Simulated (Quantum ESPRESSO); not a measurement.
## BN (F-43m): a worked LO-TO splitting

Aim: work out the LO frequency and the static dielectric constant of BN (F-43m) from one linear-response run, then check them.

Calculated with Quantum ESPRESSO 7.5; DFT LDA, scalar-relativistic, plane waves, PseudoDojo norm-conserving pseudopotentials.

### 1. Set-up

Symmetry: F-43m, No. 216, cubic system. Conventional cell: a = 3.581 Å, b = 3.581 Å, c = 3.581 Å, α = 90.00°, β = 90.00°, γ = 90.00°. Nearest to B lie 4 N at 1.55 Å. N has 4 B at 1.55 Å nearest. Farther neighbours and most contacts between anions are not listed.

Structure file:

```
B N
1.0
    -1.79068    0.00000    1.79068
     0.00000    1.79068    1.79068
    -1.79068    1.79068    0.00000
B N
1 1
Direct
  0.00000 0.00000 0.00000
  0.75000 0.75000 0.75000
```

### 2. What the response run gave

A linear-response run on the relaxed cell, with the response to an electric field; only its zone-centre results are used. Cutoff 92 Ry, k mesh 12×12×12.

The program printed:

```text
[banners, grids, parts of the stress and lines that vanish by symmetry left out]
Program PHONON v.7.5
     Reading xml data from directory:

[...]
Exchange-correlation= PW
                           (   1   4   0   0   0   0   0)
[...]
kinetic-energy cut-off    =      92.0000  Ry
     charge density cut-off    =     368.0000  Ry
     convergence threshold     =      1.0E-18
[...]
Exchange-correlation= PW
                           (   1   4   0   0   0   0   0)
[...]
q = (   0.0000000   0.0000000   0.0000000 )
     25 Sym.Ops. (with q -> -q+G )
     G cutoff =  213.4776  (   9257 G-vectors)     FFT grid: ( 30, 30, 30)
     number of k points=    72
[...]
Mode symmetry, T_d (-43m)  point group:
[...]
Dielectric constant
[...]
End of electric fields calculation
          Dielectric constant in cartesian axis
          (       4.506766137      -0.000000000       0.000000000 )
          (      -0.000000000       4.506766137       0.000000000 )
          (       0.000000000      -0.000000000       4.506766137 )
          Effective charges (d Force / dE) in cartesian axis without acoustic sum rule applied (asr)
           atom    1  B     Mean Z*:        1.87837
      Ex  (        1.87837       -0.00000       -0.00000 )
      Ey  (       -0.00000        1.87837        0.00000 )
      Ez  (       -0.00000        0.00000        1.87837 )
           atom    2  N     Mean Z*:       -1.87840
      Ex  (       -1.87840       -0.00000        0.00000 )
      Ey  (       -0.00000       -1.87840        0.00000 )
      Ez  (        0.00000        0.00000       -1.87840 )
          Effective charges Sum: Mean:       -0.00003
[...]
Effective charges (d Force / dE) in cartesian axis with asr applied:
           atom    1  B     Mean Z*:        1.87838
[...]
atom    2  N     Mean Z*:       -1.87838
[...]
Representation #   1 modes #   1   2   3
[...]
End of self-consistent calculation
     Convergence has been achieved
     Representation #   2 modes #   4   5   6
[...]
End of self-consistent calculation
     Convergence has been achieved
[...]
Dielectric constant in cartesian axis
          (       4.506766137      -0.000000000       0.000000000 )
          (      -0.000000000       4.506766137       0.000000000 )
          (       0.000000000      -0.000000000       4.506766137 )
          Effective charges (d Force / dE) in cartesian axis without acoustic sum rule applied (asr)
           atom    1  B     Mean Z*:        1.87837
      Ex  (        1.87837       -0.00000       -0.00000 )
      Ey  (       -0.00000        1.87837        0.00000 )
      Ez  (       -0.00000        0.00000        1.87837 )
           atom    2  N     Mean Z*:       -1.87840
      Ex  (       -1.87840       -0.00000        0.00000 )
      Ey  (       -0.00000       -1.87840        0.00000 )
      Ez  (        0.00000        0.00000       -1.87840 )
          Effective charges Sum: Mean:       -0.00003
[...]
Effective charges (d Force / dE) in cartesian axis with asr applied:
           atom    1  B     Mean Z*:        1.87838
[...]
atom    2  N     Mean Z*:       -1.87838
[...]
q = (    0.000000000   0.000000000   0.000000000 )
[...]
freq (    1) =      -0.069488 [THz] =      -2.317885 [cm-1]
     freq (    2) =      -0.069488 [THz] =      -2.317885 [cm-1]
     freq (    3) =      -0.069488 [THz] =      -2.317885 [cm-1]
     freq (    4) =      32.036583 [THz] =    1068.625397 [cm-1]
     freq (    5) =      32.036583 [THz] =    1068.625397 [cm-1]
     freq (    6) =      32.036583 [THz] =    1068.625397 [cm-1]
[...]
Mode symmetry, T_d (-43m)  point group:
     freq (   1-   3) =         -2.3  [cm-1]   --> T_2  G_15 P_4   I+R
     freq (   4-   6) =       1068.6  [cm-1]   --> T_2  G_15 P_4   I+R

   JOB DONE.
```

```tsv
quantity	value
cell volume Ω (Å³)	11.484
mass of B (u)	10.810
mass of N (u)	14.007
Born charge of B, raw (e)	1.878
Born charge of N, raw (e)	-1.878
ε∞	4.507
ω(TO) after the sum rule (cm⁻¹)	1068.6
```

### 3. The calculation

The charges must sum to zero over the cell; taking off their mean, 0.000 e, leaves Z* = 1.878 e on B. In the polar mode B moves against N, so the reduced mass is μ = 10.81 × 14.01 / 24.82 = 6.101 u.

A longitudinal wave builds up a field that adds to the restoring force: ω(LO)² = ω(TO)² + 4π Z*² / (μ Ω ε∞), in Hartree atomic units. With μ = 11122 electron masses and Ω = 77.50 bohr³ the second term is 1.1414e-05 Ha², or 549824 cm⁻² (1 Ha = 219474.6 cm⁻¹).

So ω(LO) = √(1141970 + 549824) = 1300.7 cm⁻¹, and by the Lyddane-Sachs-Teller relation ε₀ = ε∞ (ω(LO)/ω(TO))² = 6.68.

### 4. Check against the program

The analysis program adds the same non-analytic term to the full matrix, here for q along (1 0 0).

The program printed:

```text
[banner, memory and clock lines left out]
Program DYNMAT v.7.5

     Reading Dynamical Matrix from file g.dyn
     ...Force constants read
     ...epsilon and Z* read

     Polarizability (A^3 units)
     multiply by 0.461059 for Clausius-Mossotti correction
         3.204657   -0.000000    0.000000
        -0.000000    3.204657   -0.000000
         0.000000    0.000000    3.204657

     IR activities are in (D/A)^2/amu units

# mode   [cm-1]    [THz]      IR
    1      0.00    0.0000    0.0000
    2      0.00    0.0000    0.0000
    3      0.00    0.0000    0.0000
    4   1068.63   32.0366   13.3418
    5   1068.63   32.0366   13.3418
    6   1300.69   38.9936   13.3418
```

ε₀ comes from the program's run without a direction of q.

```tsv
quantity	by hand	program
ω(LO) (cm⁻¹)	1300.7	1300.7
ε₀	6.68	6.68
```

### 5. Outcome

```
TO mode                    : 1069 cm⁻¹
LO mode                    : 1301 cm⁻¹
static dielectric constant : 6.677
```

The LO mode of BN (F-43m) lies at 1301 cm⁻¹, 232 cm⁻¹ above the TO mode; the formula meets the program within 0.1 cm⁻¹, as it must for a cubic crystal with one polar mode. ω(LO)² − ω(TO)² goes with Z*²/ε∞: an error of 5 % in ε∞ would move the LO mode by 10.1 cm⁻¹, and semilocal functionals tend to overestimate ε∞. These are harmonic values at zero temperature, at the volume of this functional, for the structure held cubic; stability elsewhere in the zone is no part of this calculation.

Measured cost of this study's runs, whether or not they are used above (LDA, BN, 2 atoms, k-mesh 12×12×12, cutoff 92 Ry), on shared hosts:

| program | run | hardware | runs | wall time |
| --- | --- | --- | --- | --- |
| Quantum ESPRESSO's pw.x | SCF | 4 MPI ranks of Arm Neoverse V1 | 1 | 3.9 s |
| Quantum ESPRESSO's ph.x | phonons by linear response | 4 MPI ranks of Arm Neoverse V1 | 1 | 33 s |
| Quantum ESPRESSO's dynmat.x | zone-centre modes, IR and Raman | 1 thread of Arm Neoverse V1 | 2 | 0.45 to 0.47 s each |

Each time is that of one step. Some steps read the files of earlier runs, which need not all be listed here.

[Host names and launcher messages were left out of these logs when they were recorded.]

[Logs are printed without paths, hosts, clocks, repeated set-up lines and the standing remarks that a program may print on its own settings, such as how far it seeks lower states.]

[Hosts, paths, dates, database ids (printed as entryN), source tags and the programs' standing remarks are cut or masked in the printed files.]
